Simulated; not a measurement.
# I_N (+1) in a 72-atom cell of GaN (P6_3mc), part 2 of 2

Aim: the structure, spin and electronic states of I_N in GaN (P6_3mc) with charge +1. The model is a cell of 72 host atoms with 1 N taken out and 1 I put in.

Plane-wave PAW DFT, r2SCAN; relaxation and single points of a defect supercell at fixed charge in a uniform background.

So far: The starting structure; Relaxation, r2SCAN.

## (2) Relaxation, r2SCAN (continued)

Level of this step: plane-wave PAW DFT, r2SCAN; relaxation of all atoms of a defect supercell at fixed charge in a uniform background; PAW set soft_1.

Step by step:

| step | energy less that of the first step (eV) | largest force component (eV/Å) |
| --- | --- | --- |
| 1 | 0.0000 | 22.2174 |
| 2 | -10.8469 | 10.1782 |
| 3 | -13.8310 | 7.5641 |
| 4 | -17.5703 | 2.5554 |
| 5 | -18.3891 | 0.2798 |
| 6 | -18.4115 | 0.1782 |
| 7 | -18.4570 | 0.3925 |
| 8 | -18.5523 | 0.3919 |
| 9 | -18.5370 | 0.7398 |
| 10 | -18.6125 | 0.1468 |
| 11 | -18.6155 | 0.0743 |
| 12 | -18.6165 | 0.0256 |
| 13 | -18.6166 | 0.0119 |

Relaxation step 9 was tried and not accepted.

The atoms that moved most (Å, from the sites as typed, ahead of the random displacement, the mean shift of all atoms taken out):

```csv
atom,dx,dy,dz,length
Ga34,-0.604,0.347,0.273,0.748
Ga33,0.010,-0.006,-0.636,0.636
Ga58,0.373,0.203,0.181,0.461
Ga26,0.011,-0.424,0.181,0.461
N40,-0.003,0.000,0.137,0.137
I35,-0.106,0.062,-0.045,0.131
Ga38,-0.058,0.034,-0.108,0.127
N36,-0.040,0.023,-0.115,0.124
```

The largest force component ends at 0.0119 eV/Å, within the tolerance of 0.02 eV/Å. The energy fell by 18.62 eV, counted from the randomly displaced start.

Neighbours of I35 at the end:

```csv
atom,distance (Å)
Ga58,2.482
Ga26,2.482
Ga33,2.547
Ga34,2.594
N43,3.128
N11,3.128
N36,3.191
N67,3.222
N3,3.223
N40,3.263
```

## (3) Single point on the relaxed structure

The relaxed structure is kept and the sampling changed to a 2×2×2 shifted mesh. This run also reports how far each state near the gap is spread, and the spin density at the nuclei.

The sampling is now a 2×2×2 shifted mesh.

Contents of qp1_M1.point/input.yaml:

```yaml
crystal:
  checkpoint: "../qp1_M1.relax.run"
  host: checkpoint
total_charge: 1
basis:
  ecutwfc: 500
  xc_grid: 2
hamiltonian:
  xc: r2scan
  pseudopotentials: { kind: paw, paw: { folder: soft_1 } }
kpoints:
  mp_grid: { grid: [2, 2, 2], shift: [0.5, 0.5, 0.5] }
magnetization:
  spin_polarized: true
  initial_magnetization: 1
  spin_locking: { lock_magnetization: hard }
scf:
  occupations: { method: fermi_dirac, width: 0.01 }
  max_iter: 60
output:
  forces: true
  eigenvalues: true
  charged_corrections:
    epsilon: [5.83, 5.83, 6.02]
    static_epsilon: [10.1, 10.1, 11.19]
    defect_position: [0.555556, 0.444444, 0.437947]
  eigenstates: { localisation: true }
  populations: true
  efg: {}
checkpoint:
  read: "../qp1_M1.relax.run"
  write: "../qp1_M1.point.run"
  compress: false
  write_wavefunctions: false
  write_every: 100000
```

Run with:

```bash
> dft run input.yaml --threads 4 --pin off --max-ram 15073MiB --backend cpu --events-out ev --progress --plain --runs-dir out
```

Numbers of over 12 decimals in the logs are rounded to 6 here.

The log of the run:

```text
[...]
crystal.checkpoint: the structure is that of <dir>, a `relax` run, at its step 13: its result, under r2scan at a charge of 1 e; 72 atoms read, 0 with a starting moment; crystal.structure_sha256 for this input is
I: output.efg is read without spin–orbit coupling, which moves field gradients at and beside such atoms by some per cent and up to a factor of two; PAW files take it under magnetization.noncollinear and magnetization.spin_orbit
[...]
Crystal: 72 atoms, lattice volume = 818.845 Å³
Basis set: ecut = 500 eV, 20899 PW (Γ), exchange–correlation on 144×144×160 points (8 copies of the dense FFT grid, shifted against one another)
Bands: 402, of which v1, the nominal top of the filled ones, is band 330 counted from 1 (329 counted from 0)
Symmetry: 1 space group operations
[...]
k-points: 4 of 8 (time reversal used)
[...]
Stability of the state it starts from, as read at its close in the collinear treatment: not read, because the mixer in use, unlike msr1, does not test its closes by its own steps (another_mixer); its run was given moments
Starting moments: Σ|m| = 1 μB on 72 of 72 sites; this step starts from the density that it was given
[...]
SCF iter  11: F=-157497.101237 eV  HF=-157497.101237 eV  |F-HF|=4.31e-9  |Δ(HF+E_count)|=   1.14e-8  Δρ=8.03e-7 (↑7.86e-7 ↓8.03e-7)  dr2=9.48e-9  dr2_τ=7.84e-11  dr2_m=5.57e-10  M=1.000 μB ∫|m|=1.149 μB  ethr=9.80e-12  ⟨swp⟩=3.0  Hψ=8520  notcnv=0
SCF 1 converged in 11 iterations: F = -157497.101237 eV  dr2 = 9.48e-9
[...]
this state was not tested for a lower state beside it, because the mixer in use, unlike msr1, does not test its closes by its own steps (another_mixer; see scf.mixing.algorithm and scf.lower_state_search)
SCF converged after 11 iterations
Magnetization: 1.0000 μB (330.0000 up, 329.0000 down)
Absolute magnetization: 1.1454 μB (∫|ρ↑−ρ↓|, with the PAW one-centre terms)
[...]
Per-site moments (μB) at R_I (Å): [(2.6329309382138074e-5, 0.797901), (0.00273261, 0.788876), (0.00652585, 0.782446), [... 69 left out ...]
Free energy (F): -157497.101237 eV
[...]
Internal energy: -157497.101237 eV  (E = F + TS)
E sigma→0 (E₀):  -157497.101237 eV
Fermi energy:    12.871433 (↑ 13.029553, ↓ 11.429096) eV
[...]
--- Forces (eV/Å), atoms counted from 1 ---
  atom   1  Ga    -0.01898173    -0.00977562    -0.00138792
  atom   2  Ga    -0.00604256    -0.04944351     0.01685893
  atom   3  N      0.03930433    -0.03702429     0.01641185
  [... 7 atoms left out ...]
  atom  11  N     -0.00887026     0.14462918     0.11019559
  [... 14 atoms left out ...]
  atom  26  Ga     0.01356953    -0.01442758     0.01439324
  atom  27  N      0.00724578    -0.01582012     0.00847105
  [... 5 atoms left out ...]
  atom  33  Ga    -0.00570594    -0.00491273    -0.00448004
  atom  34  Ga     0.17610310    -0.09410815    -0.03974734
  atom  35  I     -0.07428060     0.03966356    -0.04685313
  [... 22 atoms left out ...]
  atom  58  Ga     0.02771108    -0.00627220     0.01861411
  atom  59  N      0.01310222    -0.00070915     0.00774621
  [... 7 atoms left out ...]
  atom  67  N      0.03951960    -0.00687671     0.00769666
  [... 5 atoms left out ...]
  max |Σ_I F_I| component: 2.51e-3 eV/Å
--- PAW observables at the nuclei: V_zz in 10²¹ V/m², potentials from the cell's mean, atoms counted from 1 ---
  [... 4 lines on atoms farther from the defect left out ...]
  atom   3  N  V_zz =    +1.924519   η = 0.8548   by run symmetry: allowed
            electrostatic potential = -518.333550 V   contact ρ = 1412.373889 e/Å³   contact ρ_s (e/Å³): all electrons +0.150153, valence +0.151900
  [... 14 lines on atoms farther from the defect left out ...]
  atom  11  N  V_zz =    -2.289788   η = 0.5731   by run symmetry: allowed
[...]
atom  26  Ga V_zz =   +16.684112   η = 0.0663   by run symmetry: allowed
[...]
atom  27  N  V_zz =    +1.790385   η = 0.8205   by run symmetry: allowed
[...]
atom  33  Ga V_zz =   +18.431139   η = 0.0035   by run symmetry: allowed
[...]
atom  34  Ga V_zz =    +6.572433   η = 0.0187   by run symmetry: allowed
[...]
atom  35  I  V_zz =    -8.289934   η = 0.2709   by run symmetry: allowed
[...]
atom  58  Ga V_zz =   +16.686397   η = 0.0664   by run symmetry: allowed
[...]
atom  59  N  V_zz =    +1.785664   η = 0.8177   by run symmetry: allowed
[...]
atom  67  N  V_zz =    +1.922993   η = 0.8510   by run symmetry: allowed
[...]
F Makov-Payne    = n/a  (the rows are of the electrons' constant alone; dft place-levels tells what screens the charge)
[...]
--- Band table (eV; the first three rows and the last of 8) ---
[...]
[... further k-points left out ...]
--- Löwdin populations: 72 sites ---
  site symbol       q [e]    m [muB]
     0     Ga     12.1354     0.0004
     1     Ga     12.1390     0.0100
     2      N      5.8156     0.0078
  [... 7 atoms left out ...]
    10      N      5.8211     0.0934
  [... 14 atoms left out ...]
    25     Ga     12.2982     0.0035
    26      N      5.8089    -0.0008
  [... 5 atoms left out ...]
    32     Ga     12.2654     0.0033
    33     Ga     12.4532     0.2899
    34      I     16.3792    -0.0020
  [... 22 atoms left out ...]
    57     Ga     12.2984     0.0034
    58      N      5.8089    -0.0008
  [... 7 atoms left out ...]
    66      N      5.8157     0.0077
  [... 5 atoms left out ...]
  spilling = 0.001804 (of n_electrons = 659.000000)
```

Run time: 8.8 min. Hardware: 4 threads of Arm Neoverse V1, shared host; peak memory 8.1 GiB.

Under r2SCAN at a 2×2×2 shifted mesh the largest force component on this structure is 0.18 eV/Å, so it isn't at rest in these settings.

States next to the filling edge at the first k-point, on the run's own zero (eigenstates.tsv). The participation number counts the atoms that a state is spread over, of 72; bands count from 0.

```csv
spin,band,energy (eV),occupation,participation,largest share on,share
down,323,9.277,1.00,43.0,N28,0.05
down,324,9.309,1.00,41.7,N15,0.05
down,325,9.368,1.00,40.7,N11,0.06
down,326,9.388,1.00,40.8,N43,0.06
down,327,9.574,1.00,46.3,N36,0.03
down,328,9.655,1.00,38.0,N11,0.06
down,329,13.553,0.00,36.2,Ga34,0.10
down,330,14.104,0.00,35.2,Ga34,0.12
down,331,14.258,0.00,36.3,Ga26,0.09
down,332,14.541,0.00,42.2,Ga26,0.07
down,333,14.648,0.00,52.3,Ga58,0.05
up,324,9.284,1.00,43.0,N15,0.05
up,325,9.345,1.00,41.6,N11,0.06
up,326,9.366,1.00,40.5,N43,0.06
up,327,9.551,1.00,46.8,N36,0.03
up,328,9.627,1.00,40.8,N11,0.06
up,329,12.704,1.00,10.2,Ga34,0.25
up,330,13.852,0.00,63.0,Ga58,0.04
up,331,14.218,0.00,33.3,Ga26,0.10
up,332,14.502,0.00,43.8,I35,0.07
up,333,14.629,0.00,53.5,Ga58,0.05
up,334,14.731,0.00,59.7,I35,0.04
```

Under r2SCAN at the first k-point of a 2×2×2 shifted mesh, the highest filled state is spin up, spread over 10 of 72 atoms, and the lowest empty one, 0.85 eV above it, is spin down, spread over 36 of 72 atoms.

Löwdin populations of the atoms near the centre, and their excess over far atoms of the same element, which can also hold differences between inequivalent host sites (the log counts sites from 0):

```
atom  distance from the centre (Å)  electrons  excess
 I35                          0.14     16.379       -
Ga26                          2.40     12.298   0.153
Ga58                          2.41     12.298   0.153
Ga33                          2.59     12.265   0.120
Ga34                          2.70     12.453   0.308
  N3                          3.22      5.816   0.000
 N67                          3.22      5.816   0.000
 N27                          3.23      5.809  -0.007
```

The largest moments in the atoms' spheres: N11 0.07, N43 0.07, Ga34 0.06, N19 0.05, N40 0.04, N16 0.03 μB.

Contact couplings A = (2/3) μ0 ge μB gN μN ρs / (2S h), for each element's most abundant magnetic isotope:

```
atom  isotope  distance from the centre (Å)  contact spin density (e/Å³)  A (MHz)
Ga34     69Ga                          2.70                         9.62   1532.9
Ga37     69Ga                          3.24                         1.83    291.7
Ga61     69Ga                          4.59                        0.775    123.5
Ga29     69Ga                          4.59                        0.769    122.6
Ga66     69Ga                          3.75                        0.508     81.0
 Ga2     69Ga                          3.74                        0.508     81.0
 Ga9     69Ga                          3.75                        0.447     71.2
Ga41     69Ga                          3.76                        0.447     71.2
Ga18     69Ga                          4.89                        0.370     58.9
 N11      14N                          3.24                         1.23     58.8
```

From the caveats of place-levels on the r2SCAN run of this state at a 2×2×2 shifted mesh, each cut to its opening words:

- charge +1 (1 μB): it parts from the run at its places by a charge that spreads by about 1.8 Å along one vector (1.4 Å or more is wide), by the spins about the atoms, where the [...]
- charge +1 (1 μB): its displacements don't fall off away from the defect: farther atoms stand 0.029 Å off the host's places
- charge +1 (1 μB): flagged: stability check not made

## (4) Summary of results

```
charge                                                                 : +1
total moment                                                           : 1.00 μB, locked in the input
energy gained in the first finished relaxation of this state as set up : 18.62 eV, from the randomly displaced start
largest displacement from the ideal sites                              : 0.75 Å
neighbours of I35                                                      : Ga 2.48, Ga 2.48, Ga 2.55, Ga 2.59, N 3.13, N 3.13 Å
move of I35 off its site                                               : 0.13 Å
highest filled state at the first k-point                              : spin up, spread over 10 of 72 atoms
lowest empty state at the first k-point                                : 0.85 eV above it, spin down, spread over 36 of 72 atoms
```

What this shows: At charge +1 the cell relaxes by 18.62 eV from its start (a figure that depends in part on that start) in its first finished relaxation; after the last one (r2SCAN) atoms stand up to 0.75 Å from the ideal sites; at the first k-point the highest filled state is spread over 10 of 72 atoms and the lowest empty one lies 0.85 eV above it. place-levels (r2SCAN) holds charge +1 at 1 μB, and puts (+2/+1) at 2.79 eV and (+1/0) at 2.91 eV (with band filling) (no change of the lowest state) above the valence top, with a gap of 2.35 eV. The energy fell by 18.617 eV from the randomly displaced start; against the sites as typed, Ga34 ends farthest off, by 0.75 Å, once the mean shift is taken out. Against a neutral run at the same places, place-levels reads the difference in charge as wide (1.82 Å where it is widest against the cell, wide from 1.43 Å); the carrier so read can be that of either run. Under r2SCAN the spin or a carrier reads as spread out; as far as it is, those hyperfine couplings shrink as the cell grows and aren't those of a centre alone. What this leaves open: r2SCAN makes the gap too small and tends to spread out bound carriers; spin–orbit coupling, which can matter with heavy atoms, is left out; force components of up to 0.18 eV/Å remain in a run at the final settings.

[Logs are printed without paths, hosts, clocks, repeated set-up lines and the standing remarks that a program may print on its own settings, such as how far it seeks lower states.]

[Hosts, paths, dates, database ids (printed as entryN), source tags and the programs' standing remarks are cut or masked in the printed files.]

[A defect's name tells the site on which it was built; relaxed atoms can leave that site.]

[For some hosts the program warned that the k-mesh of the response run may be too coarse for force constants and the static dielectric constant; such warnings are not shown here.]
